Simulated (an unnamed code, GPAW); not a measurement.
# Energy-loss spectra of GaS (model structure) at finite momentum

What would EELS show for GaS (model structure) at finite q? The structure is a model built here, which may or may not match a known phase. The cell is first relaxed with the unnamed code.

Program: GPAW 26.7.0. Level of theory: DFT, revPBE, plane-wave PAW (GPAW data sets), scalar-relativistic, RPA, finite momentum transfer. Results are calculated unless marked as measured.

## Step 1: Set-up

The cell holds 4 atoms: 2 Ga and 2 S. Its edges and angles: a = 3.564 Å, b = 3.564 Å, c = 32.760 Å, α = 90.0°, β = 90.0°, γ = 60.0°. All Se replaced by S in a single layer of GaSe. Vacuum lies along c. The height across the vacuum is the one that the program set for its solve, not the one typed.

## Step 2: Relaxation

Spectra hang on bond lengths, so the cell is first brought to its minimum.

This step: DFT, revPBE, plane-wave PAW, default files, scalar-relativistic, relaxation (unnamed code).

File input.yaml:

```yaml
crystal:
  lattice:
    - [3.563637401, -5.8e-09, 0.0]
    - [1.7818187055, 3.0862005163, 0.0]
    - [0.0, 0.0, 20.74487116]
  atoms:
    - { symbol: Ga, position: [0.0, 0.0, 0.444567385] }
    - { symbol: Ga, position: [0.0, 0.0, 0.555432615] }
    - { symbol: S, position: [0.6666666667, 0.6666666667, 0.60798278] }
    - { symbol: S, position: [0.6666666667, 0.6666666667, 0.39201722] }
  periodic: [true, true, false]
kpoints:
  mp_grid: { grid: [7, 7, 1] }
scf:
  occupations: { method: fermi_dirac, width: 0.05 }
hamiltonian:
  xc: revpbe
output:
  forces: true
  stress: true
  write_density: true
  write_potential: true
  elf: true
  volumetric_format: npy
relax:
  f_tol: 0.02
  max_steps: 50
  cell: {}
```

Launch:

```console
$ dft run input.yaml --threads 1 --pin off --max-ram 4096MiB --backend cpu --events-out ev --progress --plain --runs-dir out
```

Numbers of over 12 decimals in the logs are rounded to 6 here.

Output:

```text
[...]
cell:  # Å, volume = 380.8871 Å³
    - [3.664026, -5.949765112786256e-9, 0.0]
    - [1.832013, 3.173139, 0.0]
    - [0.0, 0.0, 32.760355]
  atoms:
    - { symbol: Ga, position: [1.3877787804583273e-17, 4.6259292691637804e-17, 0.278613] }
    - { symbol: Ga, position: [1.3877787804583273e-17, 4.6259292691637804e-17, 0.354618] }
    - { symbol: S, position: [0.666667, 0.666667, 0.387605] }
    - { symbol: S, position: [0.666667, 0.666667, 0.245626] }
[key lines of the parts left out:]
SCF converged after 8 iterations
Free energy (F): -9385.823196 eV
Fermi energy:    -4.967009 eV
P = ½ c Tr σ = -0.0131 N/m
```

Run time: 40 s. Hardware: 1 thread of Arm Neoverse V2, shared host; peak memory 0.47 GiB.

With the open boundary the program solves in a cell lengthened to 32.8 Å along the normal; volumes below are of that cell.

Step by step:

```tsv
step	energy less that of the first step (eV)	largest force component (eV/Å)	volume (Å³)
1	0.0000	1.2315	360.30
2	-0.1779	0.3146	371.77
3	-0.2028	0.1214	382.34
4	-0.2029	0.1158	380.58
5	-0.2037	0.0296	381.95
6	-0.2040	0.0004	380.89
7*	-0.2050	0.0003	380.89
```

Relaxation steps marked * repeat the geometry before them on a plane-wave basis chosen anew for their cell, so energy and pressure can jump there. Relaxation step 4 was tried and not accepted.

Forces are held to the 12 operations that the run works with; a distortion that breaks them can't arise in this run.

```tsv
cell as run	before	after	change
a (Å)	3.564	3.664	+2.8 %
b (Å)	3.564	3.664	+2.8 %
```

The atoms that moved most (Å, along periodic axes as changes of fractional coordinates times the final cell, across vacuum about the mean position):

```tsv
atom	dx	dy	dz	length
Ga1	0.000	0.000	-0.095	0.095
Ga2	0.000	0.000	0.095	0.095
S3	0.000	0.000	0.086	0.086
S4	0.000	0.000	-0.086	0.086
```

Final coordinates:

```
Ga S
1.0
     3.66403    0.00000    0.00000
     1.83201    3.17314    0.00000
     0.00000    0.00000   32.76036
Ga S
2 2
Direct
  0.00000 0.00000 0.27861
  0.00000 0.00000 0.35462
  0.66667 0.66667 0.38761
  0.66667 0.66667 0.24563
```

The relaxation ends with a largest force component of 3.3e-4 eV/Å.

## Step 3: Ground state

The self-consistent density comes first; it also tells whether there is a gap, which decides the occupations and the need for a Drude term.

This step: DFT, revPBE, plane-wave PAW (GPAW data sets), scalar-relativistic, ground state (GPAW 26.7.0).

The cell differs from the one that the last finished run ended in (c 32.760 → 20.745 Å).

File gs.py:

```python
from ase import Atoms
from ase.dft.bandgap import bandgap
from gpaw import GPAW, PW, FermiDirac

atoms = Atoms(['Ga', 'Ga', 'S', 'S'],
              cell=[[3.664025624294, -0.000000005923, 0.000000000000],
                    [1.832012817277, 3.173139267794, 0.000000000000],
                    [0.000000000000, 0.000000000000, 20.744871160000]],
              scaled_positions=[[0.000000000000, 0.000000000000, 0.439986674200],
                                [0.000000000000, 0.000000000000, 0.560013325800],
                                [0.666666666667, 0.666666666667, 0.612107503600],
                                [0.666666666667, 0.666666666667, 0.387892496400]],
              pbc=[True, True, False])
atoms.calc = GPAW(mode=PW(500), xc='revPBE', kpts={'size': (7, 7, 1), 'gamma': True},
                  occupations=FermiDirac(0.05), maxiter=150, txt='gs.txt')
print('energy (eV)', atoms.get_potential_energy())
print('Fermi level (eV)', atoms.calc.get_fermi_level())
print('valence electrons', atoms.calc.get_number_of_electrons())
print('gap (eV)', bandgap(atoms.calc, output=None)[0])
print('direct gap (eV)', bandgap(atoms.calc, direct=True, output=None)[0])
atoms.calc.write('gs.gpw')
```

Launch:

```console
$ OMP_NUM_THREADS=1 python gs.py
```

Output:

```text
__  _  _
 | _ |_)|_||  |
 |__||  | ||/\| - 26.7.0

Versions:
  Python: 3.12.14
  ASE:    3.29.0
  Numpy:  2.5.5
  Scipy:  1.18.1
  Libxc:  7.0.0

Input parameters:
  mode=PW(ecut=500.0),
  kpts=MonkhorstPack(size=(7, 7, 1), gamma=True),
  maxiter=150,
  occupations=Occupations(name='fermi-dirac', width=0.05, fixmagmom=False),
  xc=XC(name='revPBE')

Diagonalizing LCAO Hamiltonian
Converting LCAO to pw mode

[...]
|         13 |         3.857 |     0.000 |
|         14 |         3.857 |     0.000 |

Gap: 2.263 eV
Transition (v -> c):
  (s=0, k=1, n=8, [0.14, 0.14, 0.00]) -> (s=0, k=0, n=9, [0.00, 0.00, 0.00])
Direct/indirect transitions are different
Direct gap: 2.359 eV
Transition at: (s=0, k=0, n=8, [0.00, 0.00, 0.00])
vacuum-level: 3.616  # V

--- standard output ---
energy (eV) -15.573982
Fermi level (eV) -1.433109
valence electrons 18.0
gap (eV) 2.262551
direct gap (eV) 2.358833
[key lines of the parts left out:]
Converged in 10 steps
Free energy:     -15.573982
dipole moment: (-25.795524, -14.893053, -0.000300)  # |e|*Ang
```

Numbers from this step:

```
energy                 : -15.57 eV
Fermi energy           : -1.433 eV
gap on the k-mesh      : 2.263 eV
direct gap on the mesh : 2.359 eV
electrons              : 18
```

There is a gap, 2.26 eV on this mesh (points off the mesh can give less).

## Step 4: Bands for the response

The response needs many more empty bands than the density does.

This step: DFT, revPBE, plane-wave PAW (GPAW data sets), scalar-relativistic, bands at fixed density (GPAW 26.7.0).

File nscf.py:

```python
from ase.dft.bandgap import bandgap
from gpaw import GPAW, FermiDirac

calc = GPAW('gs.gpw').fixed_density(kpts={'size': (24, 24, 1), 'gamma': True}, nbands=58, convergence={'bands': 52},
                                    occupations=FermiDirac(0.001), txt='nscf.txt')
print('gap (eV)', bandgap(calc, output=None)[0])
print('direct gap (eV)', bandgap(calc, direct=True, output=None)[0])
print('top band over the Fermi level (eV)', min(calc.get_eigenvalues(kpt=k)[51] for k in range(len(calc.get_ibz_k_points()))) - calc.get_fermi_level())
calc.write('full.gpw', mode='all')
```

Launch:

```console
$ OMP_NUM_THREADS=1 python nscf.py
```

Output:

```text
Diagonalizing LCAO Hamiltonian
Converting LCAO to pw mode
convergence criteria:
- Maximum integral of absolute [eigenst]ate change: 4e-08 eV^2 / valence electron
maximum number of iterations: 150

SCF iterations
|iter     |      energy | eigst |  dens |
|iter:   1||             | +3.74 |       |
|iter:   2||             | +2.33 |       |
|iter:   3||             | +1.35 |       |
[...]
|iter:  13||             | -6.54 |       |
|iter:  14||             | -7.03 |       |
|iter:  15||             | -7.42c|       |
SCF steps: 15
  __  _  _
 | _ |_)|_||  |
 |__||  | ||/\| - 26.7.0

Versions:
  Python: 3.12.14
  ASE:    3.29.0
  Numpy:  2.5.5
  Scipy:  1.18.1
  Libxc:  7.0.0

Input parameters:
  mode=PW(ecut=500.0),
  convergence={'bands': 52},
  gpts=array([ 20,  20, 108]),
  kpts=MonkhorstPack(size=(24, 24, 1), gamma=True),
  maxiter=150,
  nbands=58,
  occupations=Occupations(name='fermi-dirac', width=0.001, fixmagmom=False),
  parallel={},
  xc=XC(name='revPBE')

--- standard output ---
gap (eV) 2.258789
direct gap (eV) 2.358833
top band over the Fermi level (eV) 17.747324
```

Numbers from this step:

- gap on the k-mesh: 2.259 eV

## Step 5: Loss at finite momentum

At finite momentum transfer the loss function −Im 1/ε shows plasmons and single-particle transitions.

This step: DFT, revPBE, plane-wave PAW (GPAW data sets), scalar-relativistic, RPA, finite momentum transfer (GPAW 26.7.0).

File eels.py:

```python
import numpy as np
from gpaw.response.df import DielectricFunction

df = DielectricFunction('full.gpw', frequencies={'type': 'nonlinear', 'domega0': 0.03, 'omega2': 8},
                        ecut=50,
                        eta=0.15,
                        nbands=52,
                        truncation='2D',
                        txt='df.txt')
for i, q_c in enumerate([[0.0000000000, 0.0833333333, 0.0000000000], [0.0000000000, 0.1666666667, 0.0000000000], [0.0000000000, 0.3333333333, 0.0000000000], [0.0000000000, 0.5000000000, 0.0000000000], [0.0000000000, 0.7500000000, 0.0000000000], [0.0000000000, 1.0000000000, 0.0000000000]]):
    df.get_eels_spectrum(xc='RPA', q_c=np.array(q_c), filename=f'eels_{i}.csv')
```

Launch:

```console
$ OMP_NUM_THREADS=1 python eels.py
```

Output:

```text
Using integrator: PointIntegrator
NonLinearFrequencyDescriptor(from 0.000 to 34.099 eV, 412 points)
Nonperiodic BCs:  [False False  True]
Using integrator: PointIntegrator
NonLinearFrequencyDescriptor(from 0.000 to 34.099 eV, 412 points)
Nonperiodic BCs:  [False False  True]

Calculating chi0 body with:
    Ground state adapter containing:
    Number of spins: 1
    Number of kpoints: 576
    Number of irreducible kpoints: 61
    Number of completely occupied states: 9
    Number of partially occupied states: 9

    Linear response parametrization:
    q_c: [0.0, 0.0833333333, 0.0]
    Number of frequency points: 412
    Planewave cutoff: 50.0
    Number of bands: 52
    Number of planewaves: 185
    Broadening (eta): 0.15

Integrating chi0 body.

Symmetries of q_c:
    Direct symmetries (Uq -> q): 4
    Indirect symmetries (TUq -> q): 0
In total 4 allowed symmetries.

300 groups of equivalent kpoints. 47.916667% reduction.

Integral kind: spectral function
```

This step gave:

```
centre of weight of the strongest loss peak in the window : 11.67 eV
```

The loss function −Im 1/ε(q,E) has structure finer than the step of the table below, so its rows give means over 1 eV, whole bins alone (the curve runs from 0 to 17.7 eV). Peaks (eV: height): q = 0.17 Å⁻¹ 11.8: 1.30; q = 0.33 Å⁻¹ 13.8: 0.956; q = 0.66 Å⁻¹ 16.0: 0.592; q = 1.49 Å⁻¹ 12.3: 0.139.

The momentum lies along (0.00, 1.00, 0.00); shown as far as the bands summed reach, 18 eV; for a sheet the height is as the program scales it. Loss function −Im 1/ε(q,E) against energy loss; means over each step:

```tsv
energy loss (eV)	q = 0.17 Å⁻¹	q = 0.33 Å⁻¹	q = 0.66 Å⁻¹	q = 0.99 Å⁻¹	q = 1.49 Å⁻¹
1	0.00230	0.00133	9.0e-4	7.1e-4	4.4e-4
2	0.00581	0.00364	0.00309	0.00261	0.00156
3	0.0273	0.0191	0.0192	0.0174	0.0111
4	0.0761	0.0379	0.0268	0.0232	0.0146
5	0.119	0.0579	0.0393	0.0331	0.0214
6	0.311	0.140	0.0822	0.0671	0.0464
7	0.392	0.205	0.111	0.0847	0.0485
8	0.519	0.242	0.140	0.0727	0.0467
9	0.822	0.354	0.168	0.109	0.0663
10	0.998	0.441	0.196	0.144	0.0889
11	1.18	0.555	0.239	0.155	0.101
12	1.24	0.670	0.273	0.175	0.131
13	1.18	0.797	0.320	0.201	0.122
14	0.859	0.926	0.403	0.225	0.122
15	0.575	0.850	0.510	0.255	0.135
16	0.439	0.680	0.573	0.277	0.153
17	0.381	0.598	0.536	0.276	0.156
```

## Step 6: Results

| Item | Value |
| --- | --- |
| centre of weight of the strongest loss peak in the window (loss at finite momentum, q = 0.17 per Å) | 11.7 eV |

In words: At q = 0.17 Å⁻¹ the loss function has distinct maxima near 6.6 eV, 11.8 eV and 12.9 eV. Heights and fine structure depend on the k-mesh and the broadening typed. The window ends at 18 eV, and stronger loss can lie above it. Excitons are missing, and the revPBE gap sets the onset of loss too low as a rule. Besides steps told in other documents, this task had 1 step that the program refused or didn't finish; those not told in a step above aren't shown.

[Machine, clock and banner lines and Python warnings are left out of the logs.]

[Logs are printed without paths, hosts, clocks, repeated set-up lines and the standing remarks that a program may print on its own settings, such as how far it seeks lower states.]

[Hosts, paths, dates, database ids (printed as entryN), source tags and the programs' standing remarks are cut or masked in the printed files.]
